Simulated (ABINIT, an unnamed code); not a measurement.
# MgS (Niningerite): G0W0 on several meshes in ABINIT, part 2 of 2

Wanted: mesh dependence of G0W0 for MgS (Niningerite).

ABINIT 10.8.3.22 (patched build); LDA and many-body steps on it, plane waves. Known limits of the many-body steps: not at the basis limit; coarse k mesh.

So far. Step 4 (4×4×4): The gap on the mesh goes from 2.56 eV to 4.30 eV, a correction of +1.74 eV. Step 5 (Empty states on the mesh, 6×6×6 mesh, 54 bands): On this mesh the gap is 2.559 eV.

## (6) Screening, 6×6×6 mesh, 50 bands, screening to 141.5 eV

This step: RPA screening on LDA, plane waves, norm-conserving pseudopotentials.

run.abi reads:

```
acell 3*1.0 Angstrom
rprim 
  0.000000000000 2.601650000000 2.601650000000
  2.601650000000 0.000000000000 2.601650000000
  2.601650000000 2.601650000000 0.000000000000
ntypat 2
znucl 12 16
natom 2
typat 1 2
xred 
  0.000000000000 0.000000000000 0.000000000000
  0.500000000000 0.500000000000 0.500000000000
pp_dirpath "pseudos"
pseudos "Mg.upf, S.upf"
ecut 38
ngkpt 6 6 6
nshiftk 1
shiftk 0 0 0
kptopt 1
chksymbreak 0
istwfk *1
occopt 1
irdwfk 1
optdriver 3
nband 50
ecuteps 5.2
inclvkb 2
awtr 1
symchi 1
indata_prefix "in"
outdata_prefix "out"
tmpdata_prefix "tmp"
```

Command:

```
> abinit run.abi > log
```

Numbers of over 12 decimals in the logs are rounded to 6 here.

The log of the run:

```text
.Version 10.8.3.22 of ABINIT. v10.8.2 released Aug 2026.

 Symmetries : space group Fm -3 m (#225); Bravais cF (face-center cubic)
[... echo of the input left out ...]
== DATASET  1 ==================================================================
-   mpi_nproc: 1, omp_nthreads: -1 (-1 if OMP is not activated)

--- !DatasetInfo
iteration_state: {dtset: 1, }
dimensions: {natom: 2, nkpt: 16, mband: 50, nsppol: 1, nspinor: 1, nspden: 1, mpw: 2698, }
cutoff_energies: {ecut:  38.0, pawecutdg:  -1.0, }
electrons: {nelect:   1.60000000E+01, charge:   0.00000000E+00, occopt:   1.00000000E+00, tsmear:   1.00000000E-02, }

 SCREENING: Calculation of the susceptibility and dielectric matrices

 Based on a program developped by R.W. Godby, V. Olevano, G. Onida, and L. Reining.
 Incorporated in ABINIT by V. Olevano, G.-M. Rignanese, and M. Torrent.
.Using double precision arithmetic ; gwpc =  8

[... cell and pseudopotentials left out ...]
--------------------------------------------------------------------------------

 ==== K-mesh for the wavefunctions ====
 Number of points in the irreducible wedge :    16
[... list of points left out ...]
 Together with 48 symmetry operations and time-reversal symmetry
 yields   216 points in the full Brillouin Zone.

 ==== Q-mesh for the screening function ====
 Number of points in the irreducible wedge :    16
[... list of points left out ...]
 Together with 48 symmetry operations and time-reversal symmetry
 yields   216 points in the full Brillouin Zone.

 setmesh: FFT mesh size selected  =    27x   27x   27
          total number of points  =        19683

 vcoul_init : cutoff-mode = AUXILIARY_FUNCTION
 q-points for optical limit:   1
     1)      0.000010    0.000020    0.000030

- screening: taking advantage of time-reversal symmetry
- Maximum band index for partially occupied states nbvw = 8
- Remaining bands to be divided among processors   nbcw = 42
- Number of bands treated by each node ~42

 Number of electrons calculated from density =   16.0000; Expected =   16.0000
 average of density, n =  0.067320
 r_s =    1.5249
 omega_plasma =   25.0282 [eV]

 calculating chi0 at frequencies [eV] :
  1    0.000000E+00    0.000000E+00
  2    0.000000E+00    2.502816E+01

--------------------------------------------------------------------------------
  q-point number  1        q = ( 0.000000, 0.000000, 0.000000) [r.l.u.]
--------------------------------------------------------------------------------
[... chi0 elements left out ...]
 For q-point:  0.000010 0.000020 0.000030
  dielectric constant =   5.5131
  dielectric constant without local fields =   6.4258

  Average fulfillment of the sum rule on Im[epsilon] for q-point    1 :     48.52  [%]
[... wings left out ...]
  q-point number  2        q = ( 0.166667, 0.000000, 0.000000) [r.l.u.]
--------------------------------------------------------------------------------
[... chi0 elements left out ...]
  Average fulfillment of the sum rule on Im[epsilon] for q-point    2 :     61.25  [%]

 [... 14 further q-points ...]
```

This step gave:

* ε∞ with local fields, on this mesh, along the program's q direction: 5.513
* the same without local fields: 6.426
* plasma frequency: 25.03 eV
* plane waves in the screening matrix: 137

## (7) 6×6×6

This step: G0W0 on LDA, plane waves, norm-conserving pseudopotentials.

Changes to run.abi since step 6:

```diff
@@ -23,8 +23,17 @@
 irdwfk 1
-optdriver 3
+optdriver 4
 nband 50
+gwcalctyp 0
+ecutsigx 38
+symsigma 1
+nkptgw 2
+kptgw 
+  0.0000000000 0.0000000000 0.0000000000
+  0.5000000000 0.5000000000 0.0000000000
+bdgw 
+  6 12
+  7 10
 ecuteps 5.2
-inclvkb 2
-awtr 1
-symchi 1
+irdscr 1
+ppmodel 1
 indata_prefix "in"
```

Command:

```
> abinit run.abi > log
```

The log of the run:

```text
.Version 10.8.3.22 of ABINIT. v10.8.2 released Aug 2026.

 Symmetries : space group Fm -3 m (#225); Bravais cF (face-center cubic)
[... echo of the input left out ...]
== DATASET  1 ==================================================================
-   mpi_nproc: 1, omp_nthreads: -1 (-1 if OMP is not activated)

--- !DatasetInfo
iteration_state: {dtset: 1, }
dimensions: {natom: 2, nkpt: 16, mband: 50, nsppol: 1, nspinor: 1, nspden: 1, mpw: 2698, }
cutoff_energies: {ecut:  38.0, pawecutdg:  -1.0, }
electrons: {nelect:   1.60000000E+01, charge:   0.00000000E+00, occopt:   1.00000000E+00, tsmear:   1.00000000E-02, }

 SIGMA: Calculation of the GW corrections

 Based on a program developped by R.W. Godby, V. Olevano, G. Onida, and L. Reining.
 Incorporated in ABINIT by V. Olevano, G.-M. Rignanese, and M. Torrent.
.Using double precision arithmetic ; gwpc =  8

[... cell and pseudopotentials left out ...]
--------------------------------------------------------------------------------

 ==== K-mesh for the wavefunctions ====
 Number of points in the irreducible wedge :    16
[... list of points left out ...]
 Together with 48 symmetry operations and time-reversal symmetry
 yields   216 points in the full Brillouin Zone.

 ==== Q-mesh for screening function ====
 Number of points in the irreducible wedge :    16
[... list of points left out ...]
 Together with 48 symmetry operations and time-reversal symmetry
 yields   216 points in the full Brillouin Zone.

 vcoul_init : cutoff-mode = AUXILIARY_FUNCTION
 q-points for optical limit:   1
     1)      0.000010    0.000020    0.000030
 setmesh: FFT mesh size selected  =    40x   40x   40
          total number of points  =        64000

 Number of electrons calculated from density =   16.0000; Expected =   16.0000
[...]
number of omega for Sigma on real axis              0
 max omega for Sigma on real axis  [eV]           0.00
 zcut for avoiding poles [eV]                     0.10

 EPSILON^-1 parameters (SCR file):
 dimension of the eps^-1 matrix on file            137
 dimension of the eps^-1 matrix used               137
 number of plane-waves for wavefunctions          2685
 number of bands                                    50
 number of q-points in IBZ                          16
 number of frequencies                               2
 number of real frequencies                          1
 number of imag frequencies                          1

 matrix elements of self-energy operator (all in [eV])

 Perturbative Calculation

--- !SelfEnergy_ee
iteration_state: {dtset: 1, }
kpoint     : [   0.000,    0.000,    0.000, ]
spin       : 1
KS_gap     :    3.476
QP_gap     :    5.116
Delta_QP_KS:    1.639
data: !SigmaeeData |
     Band     E0 <VxcDFT>   SigX SigC(E0)      Z dSigC/dE  Sig(E)    E-E0       E
        6   4.124 -13.275 -16.322   1.977   0.783  -0.278 -14.113  -0.838   3.286
        7   4.124 -13.275 -16.322   1.977   0.783  -0.278 -14.113  -0.838   3.286
        8   4.124 -13.275 -16.322   1.977   0.783  -0.278 -14.113  -0.838   3.286
[...]
--- !SelfEnergy_ee
iteration_state: {dtset: 1, }
kpoint     : [   0.500,    0.500,    0.000, ]
spin       : 1
KS_gap     :    4.261
QP_gap     :    6.102
Delta_QP_KS:    1.841
data: !SigmaeeData |
     Band     E0 <VxcDFT>   SigX SigC(E0)      Z dSigC/dE  Sig(E)    E-E0       E
[...]
9   6.683 -10.860  -6.317  -3.411   0.818  -0.223  -9.934   0.926   7.609
       10   8.392  -8.969  -4.512  -3.583   0.822  -0.216  -8.250   0.719   9.111

== END DATASET(S) ==============================================================
================================================================================

 -outvars: echo values of variables after computation  --------
           etotal      0.0000000000E+00
            nband          50
             nkpt          16
          spgroup         225
 [... the other variables as echoed above ...]

 Calculation completed.
```

This step gave:

```yaml
g0w0_gap_on_the_points_computed: 4.323 eV
starting_gap_on_the_mesh: 2.559 eV
k_of_the_valence_top: 0, 0, 0
k_of_the_conduction_bottom: 0.5, 0.5, 0
z_at_the_valence_top: 0.783
z_at_the_conduction_bottom: 0.818
least_direct_g0w0_gap_on_the_computed_points: 5.115 eV
```

Against G0W0 in ABINIT (4×4×4 mesh, 50 bands, screening to 141.5 eV, Godby-Needs plasmon pole), the gap moves by +0.021 eV.

## (8) Side by side

| run | mesh | bands | screening cutoff (eV) | DFT gap (eV) | gap on the mesh (eV) | direct (eV) | ε∞ used |
| --- | --- | --- | --- | --- | --- | --- | --- |
| 4×4×4 | 4×4×4 | 50 | 141.5 | 2.559 | 4.302 | 5.109 | 6.53 |
| 6×6×6 | 6×6×6 | 50 | 141.5 | 2.559 | 4.323 | 5.115 | 5.51 |

## (9) What came out

| Item | Value |
| --- | --- |
| 4×4×4 | 4.302 eV |
| 6×6×6 | 4.323 eV |
| known limits | not at the basis limit; coarse k mesh |

**Reading.** 6×6×6: +0.021 eV against 4×4×4. Bands and cutoff are finite, so the gap is not at the basis limit. The miss can reach some tenths of an eV and take either sign; the mesh is an error of its own. In the G0W0 runs levels were corrected at 2 k points alone, so a gap called «on the mesh» is the least over those, and an edge elsewhere would be missed. The 4×4×4 mesh is coarse for this cell, which bears on the long-range parts of exchange and screening.

[Paths, hosts, dates, memory and timing lines, banners, echoed tables and standing remarks are left out of the program output.]

[Logs are printed without paths, hosts, clocks, repeated set-up lines and the standing remarks that a program may print on its own settings, such as how far it seeks lower states.]

[Runs of the session that timed out or met a known fault of the program may be left out.]

[Hosts, paths, dates, database ids (printed as entryN), source tags and the programs' standing remarks are cut or masked in the printed files.]

[G0W0 gaps are taken among the corrected bands and points alone; a level outside them can change the order at an edge.]

[Where the unnamed code stands beside ABINIT at settings called matched, ABINIT's density can come from a denser mesh and the files from another edition; pairs whose starting gaps differed by over 0.03 eV were left out, so agreement reads better than it is.]
